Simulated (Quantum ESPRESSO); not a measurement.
## Bands by layer and vacuum level of bilayer T-HfS2

How far below the vacuum do the levels of bilayer T-HfS2 lie, and where along the normal do they sit?

Calculated with Quantum ESPRESSO 7.5; DFT, PBEsol, plane waves, ultrasoft GBRV pseudopotentials, scalar-relativistic, in the first sound run; inputs show where later runs differ.

## Step 1: The structure

The cell holds 6 atoms: 4 S and 2 Hf. Its edges and angles: a = 3.640 Å, b = 3.640 Å, c = 23.914 Å, α = 90.0°, β = 90.0°, γ = 120.0°. It derives from HfS2. How the cell was made: sheets cut from a layered crystal; 2 sheets. Regions: L1, 1 atom (1 S); L2, 1 atom (1 Hf); L3, 1 atom (1 S); rest, 3 atoms (2 S and 1 Hf). Vacuum lies along c.

## Step 2: Relaxation

Levels and vacuum steps follow bond lengths, so the atoms are relaxed first. A dispersion term is on, which sets the spacing of the sheets.

File relax.in:

```
&control
  calculation = 'relax'
  prefix = 'pes'
  outdir = './tmp'
  pseudo_dir = './pp'
  tprnfor = .true.
  nstep = 45
  forc_conv_thr = 0.00117
/
&system
  ibrav = 0
  nat = 6
  ntyp = 2
  ecutwfc = 40.0
  ecutrho = 200.0
  occupations = 'smearing'
  nbnd = 32
  smearing = 'fd'
  degauss = 0.00147
  vdw_corr = 'dft-d3'
  dftd3_version = 4
/
&electrons
  conv_thr = 3.6e-08
  mixing_beta = 0.3
  electron_maxstep = 120
  mixing_mode = 'local-TF'
/
&ions
/
ATOMIC_SPECIES
S 32.0600 s_pbesol_v1.4.uspp.F.UPF
Hf 178.4900 hf_pbesol_v1.uspp.F.UPF
CELL_PARAMETERS angstrom
 3.639664180 0.000000000 0.000000000
 -1.819832090 3.152041641 0.000000000
 0.000000000 0.000000000 23.914368684
ATOMIC_POSITIONS crystal
S 0.333333333 0.666666667 0.686381016
Hf 0.000000000 0.000000000 0.626609290
S 0.666666667 0.333333333 0.566837563
S 0.333333333 0.666666667 0.433162437
Hf 0.000000000 0.000000000 0.373390710
S 0.666666667 0.333333333 0.313618984
K_POINTS automatic
6 6 1 0 0 0
```

The run is started by

```sh
> OMP_NUM_THREADS=1 mpirun -n 4 pw.x -nk 4 -in relax.in > relax.out
```

The program printed:

```text
Program PWSCF v.7.5 starts

     This program is part of the open-source Quantum ESPRESSO suite
     for quantum simulation of materials; please cite
         "P. Giannozzi et al., J. Phys.:Condens. Matter 21 395502 (2009);
         "P. Giannozzi et al., J. Phys.:Condens. Matter 29 465901 (2017);
         "P. Giannozzi et al., J. Chem. Phys. 152 154105 (2020);
          URL
     in publications or presentations arising from this work. More details at

     Parallel version (MPI & OpenMP), running on       4 processor cores
     Number of MPI processes:                 4
     Threads/MPI process:                     1

     MPI processes distributed on     1 nodes
     63805 MiB available memory on the printing compute node when the environment starts

     Current dimensions of program PWSCF are:
     Max number of different atomic species (ntypx) = 10
     Max number of k-points (npk) =  40000
     Max angular momentum in pseudopotentials (lmaxx) =  4
     Message from routine setup:
     using ibrav=0 with symmetry is DISCOURAGED, use correct ibrav instead

     K-points division:     npool     =       4
     Subspace diagonalization in iterative solution of the eigenvalue problem:
     a serial algorithm will be used

     G-vector sticks info
     --------------------
     sticks:   dense  smooth     PW     G-vecs:    dense   smooth      PW
     Sum         649     511    163                88511    63151   10449

     Using Slab Decomposition

     bravais-lattice index     =            0
     lattice parameter (alat)  =       6.8780  a.u.
     unit-cell volume          =    1851.4363 (a.u.)^3
     number of atoms/cell      =            6
     number of atomic types    =            2
     number of electrons       =        48.00
     number of Kohn-Sham states=           32
     kinetic-energy cutoff     =      40.0000  Ry
     charge density cutoff     =     200.0000  Ry
     scf convergence threshold =      3.6E-08
     mixing beta               =       0.3000
     number of iterations used =            8  local-TF  mixing
     energy convergence thresh.=      1.0E-04
     force convergence thresh. =      1.2E-03
     Exchange-correlation= SLA  PW   PSX  PSC
                           (   1   4  10   8   0   0   0)
     nstep                     =           45

     celldm(1)=   6.877968  celldm(2)=   0.000000  celldm(3)=   0.000000
     celldm(4)=   0.000000  celldm(5)=   0.000000  celldm(6)=   0.000000

     crystal axes: (cart. coord. in units of alat)
               a(1) = (   1.000000   0.000000   0.000000 )
               a(2) = (  -0.500000   0.866025   0.000000 )
               a(3) = (   0.000000   0.000000   6.570488 )

     reciprocal axes: (cart. coord. in units 2 pi/alat)
               b(1) = (  1.000000  0.577350 -0.000000 )
               b(2) = (  0.000000  1.154701  0.000000 )
               b(3) = (  0.000000 -0.000000  0.152196 )

     PseudoPot. # 1 for S  read from file:
     ./pp/s_pbesol_v1.4.uspp.F.UPF
     Pseudo is Ultrasoft + core correction, Zval =  6.0
     Generated by new atomic code, or converted to UPF format
     Using radial grid of  907 points,  6 beta functions with:
                l(1) =   0
                l(2) =   0
                l(3) =   1
                l(4) =   1
                l(5) =   2
                l(6) =   2
     Q(r) pseudized with  8 coefficients,  rinner =    1.300   1.300   1.300
                                                       1.300   1.300

     PseudoPot. # 2 for Hf read from file:
     ./pp/hf_pbesol_v1.uspp.F.UPF
     Pseudo is Ultrasoft + core correction, Zval = 12.0
     Generated by new atomic code, or converted to UPF format
     Using radial grid of  921 points,  8 beta functions with:
                l(1) =   0
                l(2) =   0
                l(3) =   0
                l(4) =   1
                l(5) =   1
                l(6) =   2
                l(7) =   2
                l(8) =   3
     Q(r) pseudized with  6 coefficients,  rinner =    1.200   1.200   1.200
                                                       1.200   1.200   1.200
                                                       1.200

     atomic species   valence    mass     pseudopotential
     S                 6.00    32.06000     S ( 1.00)
     Hf               12.00   178.49000     Hf( 1.00)

     12 Sym. Ops., with inversion, found

   Cartesian axes

     site n.     atom                  positions (alat units)
         1        S      tau(   1) = (  -0.0000000   0.5773503   4.5098580  )
         2        Hf     tau(   2) = (   0.0000000   0.0000000   4.1171286  )
         3        S      tau(   3) = (   0.5000000   0.2886751   3.7243992  )
         4        S      tau(   4) = (  -0.0000000   0.5773503   2.8460885  )
         5        Hf     tau(   5) = (   0.0000000   0.0000000   2.4533591  )
         6        S      tau(   6) = (   0.5000000   0.2886751   2.0606297  )

     --------------------------------------------
     DFT-D3 Dispersion Correction (3-body terms):
     --------------------------------------------
       Reference C6 values for interpolation:

         atom   Coordination number   C6
         S          0.000           268.01
         S          0.995           261.99
         S          1.990           251.62
         Hf         0.000          2882.48
         Hf         1.925          1560.77
         Hf         3.884           841.95

       Values used:

         atom   Coordination number  R0_AB[au]  C6      C8
         S          3.168            3.128    251.62  12327.26
         Hf         9.093            4.011    841.95 170130.07
         S          3.208            3.128    251.62  12327.25
         S          3.208            3.128    251.62  12327.25
         Hf         9.093            4.011    841.95 170130.07
         S          3.168            3.128    251.62  12327.26

         Molecular C6 ( Ry / a.u.^6 ) =     14721.22

     number of k points=     7  Fermi-Dirac smearing, width (Ry)=  0.0015
                       cart. coord. in units 2pi/alat
        k(    1) = (   0.0000000   0.0000000   0.0000000), wk =   0.0555556
        k(    2) = (   0.0000000   0.1924501   0.0000000), wk =   0.3333333
        k(    3) = (   0.0000000   0.3849002   0.0000000), wk =   0.3333333
        k(    4) = (   0.0000000  -0.5773503   0.0000000), wk =   0.1666667
        k(    5) = (   0.1666667   0.2886751   0.0000000), wk =   0.3333333
        k(    6) = (   0.1666667   0.4811252   0.0000000), wk =   0.6666667
        k(    7) = (   0.3333333   0.5773503   0.0000000), wk =   0.1111111

[...]
the Fermi energy is     0.7926 ev

!    total energy              =    -413.91484094 Ry
[...]
smearing contrib. (-TS)   =      -0.00000000 Ry
     internal energy E=F+TS    =    -413.91484094 Ry

     The total energy is F=E-TS. E is the sum of the following terms:
     one-electron contribution =   -1693.66900630 Ry
     hartree contribution      =     850.32007070 Ry
     xc contribution           =    -184.08176087 Ry
     ewald contribution        =     613.61867413 Ry
     DFT-D3 Dispersion         =      -0.10281860 Ry

     convergence has been achieved in  17 iterations

[...]
Forces acting on atoms (cartesian axes, Ry/au):

[...]
atom    5 type  2   force =     0.00000000    0.00000000    0.00066655
     atom    6 type  1   force =    -0.00000000   -0.00000000   -0.00882211

     Total force =     0.022100     Total SCF correction =     0.000050
     Energy error            =      4.8E-04 Ry
     Gradient error          =      1.3E-02 Ry/Bohr

     number of scf cycles    =  10
     number of bfgs steps    =   9

     energy             old  =    -413.9143647053 Ry
     energy             new  =    -413.9148409361 Ry

     CASE: energy            _new < energy            _old

     new trust radius        =       0.1332854158 bohr
     new conv_thr            =       0.0000000017 Ry

ATOMIC_POSITIONS (crystal)
S                0.3333333330        0.6666666670        0.6776585363
Hf              -0.0000000000       -0.0000000000        0.6192317987
S                0.6666666670        0.3333333330        0.5609010538
S                0.3333333330        0.6666666670        0.4390989462
Hf               0.0000000000        0.0000000000        0.3807682013
S                0.6666666670        0.3333333330        0.3223414637

     XML data file
     NEW-OLD atomic charge density approx. for the potential

     Check: negative core charge=   -0.000017

[...]
per-process dynamical memory:    92.4 Mb

     Self-consistent Calculation

[...]
c_bands:  1 eigenvalues not converged
[...]
total energy              =    -413.91568836 Ry
[...]
iteration #  9     ecut=    40.00 Ry     beta= 0.30
     Davidson diagonalization with overlap
     ethr =  7.90E-07,  avg # of iterations =  1.4

[...]
total cpu time spent up to now is      344.2 secs

     total energy              =    -413.91569286 Ry
     estimated scf accuracy    <       0.00007202 Ry

     iteration # 10     ecut=    40.00 Ry     beta= 0.30
     Davidson diagonalization with overlap
     ethr =  1.50E-07,  avg # of iterations =  5.4

     negative rho (up, down):  2.246E-01 0.000E+00

     total cpu time spent up to now is      346.6 secs

     total energy              =    -413.91570348 Ry
     estimated scf accuracy    <       0.00012347 Ry

     iteration # 11     ecut=    40.00 Ry     beta= 0.30
     Davidson diagonalization with overlap
     ethr =  1.50E-07,  avg # of iterations =  1.6

     negative rho (up, down):  2.242E-01 0.000E+00

     total cpu time spent up to now is      348.6 secs

     total energy              =    -413.91569950 Ry
     estimated scf accuracy    <       0.00003533 Ry

     iteration # 12     ecut=    40.00 Ry     beta= 0.30
     Davidson diagonalization with overlap
     ethr =  7.36E-08,  avg # of iterations =  2.3

     negative rho (up, down):  2.241E-01 0.000E+00

     total cpu time spent up to now is      350.7 secs

     total energy              =    -413.91570261 Ry
     estimated scf accuracy    <       0.00000281 Ry

     iteration # 13     ecut=    40.00 Ry     beta= 0.30
     Davidson diagonalization with overlap
     ethr =  5.86E-09,  avg # of iterations =  3.6

     negative rho (up, down):  2.241E-01 0.000E+00

     total cpu time spent up to now is      352.9 secs

     total energy              =    -413.91570330 Ry
     estimated scf accuracy    <       0.00000057 Ry

     iteration # 14     ecut=    40.00 Ry     beta= 0.30
     Davidson diagonalization with overlap
     ethr =  1.18E-09,  avg # of iterations =  2.3

     negative rho (up, down):  2.241E-01 0.000E+00

     total cpu time spent up to now is      354.9 secs

     total energy              =    -413.91570343 Ry
     estimated scf accuracy    <       0.00000007 Ry

     iteration # 15     ecut=    40.00 Ry     beta= 0.30
     Davidson diagonalization with overlap
     ethr =  1.37E-10,  avg # of iterations =  3.3

     negative rho (up, down):  2.241E-01 0.000E+00

     total cpu time spent up to now is      357.1 secs

     total energy              =    -413.91570343 Ry
     estimated scf accuracy    <       0.00000007 Ry

     iteration # 16     ecut=    40.00 Ry     beta= 0.30
     Davidson diagonalization with overlap
     ethr =  1.37E-10,  avg # of iterations =  2.0

     negative rho (up, down):  2.241E-01 0.000E+00

     total cpu time spent up to now is      358.6 secs

     End of self-consistent calculation

          k = 0.0000 0.0000 0.0000 (  7783 PWs)   bands (ev):

[...]
k = 0.0000 0.1925 0.0000 (  7868 PWs)   bands (ev):

[...]
k = 0.0000 0.3849 0.0000 (  7928 PWs)   bands (ev):

[...]
k = 0.0000-0.5774 0.0000 (  7946 PWs)   bands (ev):

[...]
k = 0.1667 0.2887 0.0000 (  7907 PWs)   bands (ev):

[...]
k = 0.1667 0.4811 0.0000 (  7936 PWs)   bands (ev):

   -61.6053 -61.6053 -30.3622 -30.3621 -30.2709 -30.2708 -30.2597 -30.2597
   -11.5037 -11.4305 -11.2198 -11.1608  -4.2564  -4.1804  -3.3737  -3.1186
    -2.4157  -2.3753  -2.1080  -1.9550  -1.8066  -1.6603  -1.1015  -0.8519
     2.3077   2.4236   3.6689   3.7726   4.1774   4.2137   5.7384   5.8231

          k = 0.3333 0.5774 0.0000 (  7875 PWs)   bands (ev):

   -61.6045 -61.6045 -30.3264 -30.3264 -30.3262 -30.3262 -30.2656 -30.2655
   -11.2544 -11.2544 -11.2046 -11.2046  -3.7815  -3.5873  -3.4769  -3.4769
    -3.3064  -3.3064  -1.7483  -1.7483  -1.7408  -1.5262  -1.5262  -1.4097
     2.7458   2.8850   3.7799   3.7799   3.9535   3.9535   6.0937   6.0937

     the Fermi energy is     0.8134 ev

!    total energy              =    -413.91570343 Ry
     estimated scf accuracy    <          1.1E-09 Ry
     smearing contrib. (-TS)   =      -0.00000000 Ry
     internal energy E=F+TS    =    -413.91570343 Ry

     The total energy is F=E-TS. E is the sum of the following terms:
     one-electron contribution =   -1741.18556309 Ry
     hartree contribution      =     874.08244071 Ry
     xc contribution           =    -184.09433113 Ry
     ewald contribution        =     637.38602104 Ry
     DFT-D3 Dispersion         =      -0.10427096 Ry

     convergence has been achieved in  16 iterations

     negative rho (up, down):  2.241E-01 0.000E+00

     Forces acting on atoms (cartesian axes, Ry/au):

     atom    1 type  1   force =    -0.00000000   -0.00000000    0.01006924
     atom    2 type  2   force =    -0.00000000    0.00000000   -0.00098391
     atom    3 type  1   force =     0.00000000    0.00000000   -0.01284888
     atom    4 type  1   force =     0.00000000    0.00000000    0.01284888
     atom    5 type  2   force =     0.00000000    0.00000000    0.00098391
     atom    6 type  1   force =     0.00000000    0.00000000   -0.01006924

     Total force =     0.023128     Total SCF correction =     0.000118
     Energy error            =      8.6E-04 Ry
     Gradient error          =      1.3E-02 Ry/Bohr

     number of scf cycles    =  11
     number of bfgs steps    =  10

     energy             old  =    -413.9148409361 Ry
     energy             new  =    -413.9157034306 Ry

     CASE: energy            _new < energy            _old

     new trust radius        =       0.1999281238 bohr
     new conv_thr            =       0.0000000031 Ry

ATOMIC_POSITIONS (crystal)
S                0.3333333330
```

It took 8.5 min on 4 MPI ranks of Arm Neoverse V1, shared host; 34 min of CPU time.

Step by step:

```tsv
step	energy less that of the first step (eV)	largest force (eV/Å)
1	0.0000	0.1216
2	-0.0007	0.1046
3	-0.0013	0.0866
4	-0.0022	0.0626
5	-0.0031	0.0651
6	-0.0043	0.1067
7	-0.0058	0.1576
8	-0.0080	0.2164
9	-0.0115	0.2801
10	-0.0180	0.3312
11	-0.0297	0.3304
12	-0.0374	0.2433
13	-0.0453	0.1635
14	-0.0494	0.0159
15	-0.0494	0.0019
```

The atoms that moved most (Å):

```tsv
atom	dx	dy	dz	length
S1	0.000	0.000	-0.246	0.246
S6	0.000	0.000	0.246	0.246
Hf5	0.000	0.000	0.235	0.235
Hf2	0.000	0.000	-0.235	0.235
S4	0.000	0.000	0.224	0.224
S3	0.000	0.000	-0.224	0.224
```

The relaxed structure:

```xyz
6
Lattice="3.6397 0.0000 0.0000 -1.8198 3.1520 0.0000 0.0000 0.0000 23.9144" Properties=species:S:1:pos:R:3
S     0.0000    2.1014   16.1686
Hf    0.0000    0.0000   14.7504
S     1.8198    1.0507   13.3319
S     0.0000    2.1014   10.5824
Hf    0.0000    0.0000    9.1639
S     1.8198    1.0507    7.7458
```

A gap read on the k-mesh alone can miss the band edges.

This step gave:

| Quantity | Value |
| --- | --- |
| free energy | -5631.6297 eV |
| Fermi energy | 0.6415 eV |
| gap on the k-mesh | 1.243 eV |

The relaxation ends 8.2 meV an atom lower, with a largest force of 0.0019 eV/Å.

[end of part 1 of 5]

[Logs are printed without paths, hosts, clocks, repeated set-up lines and the standing remarks that a program may print on its own settings, such as how far it seeks lower states.]

[Hosts, paths, dates, database ids (printed as entryN), source tags and the programs' standing remarks are cut or masked in the printed files.]

[Maps of the electrostatic potential energy from the unnamed code leave out the sawtooth potential of an applied field or a dipole correction, so their vacuum need not be flat; work functions include it.]
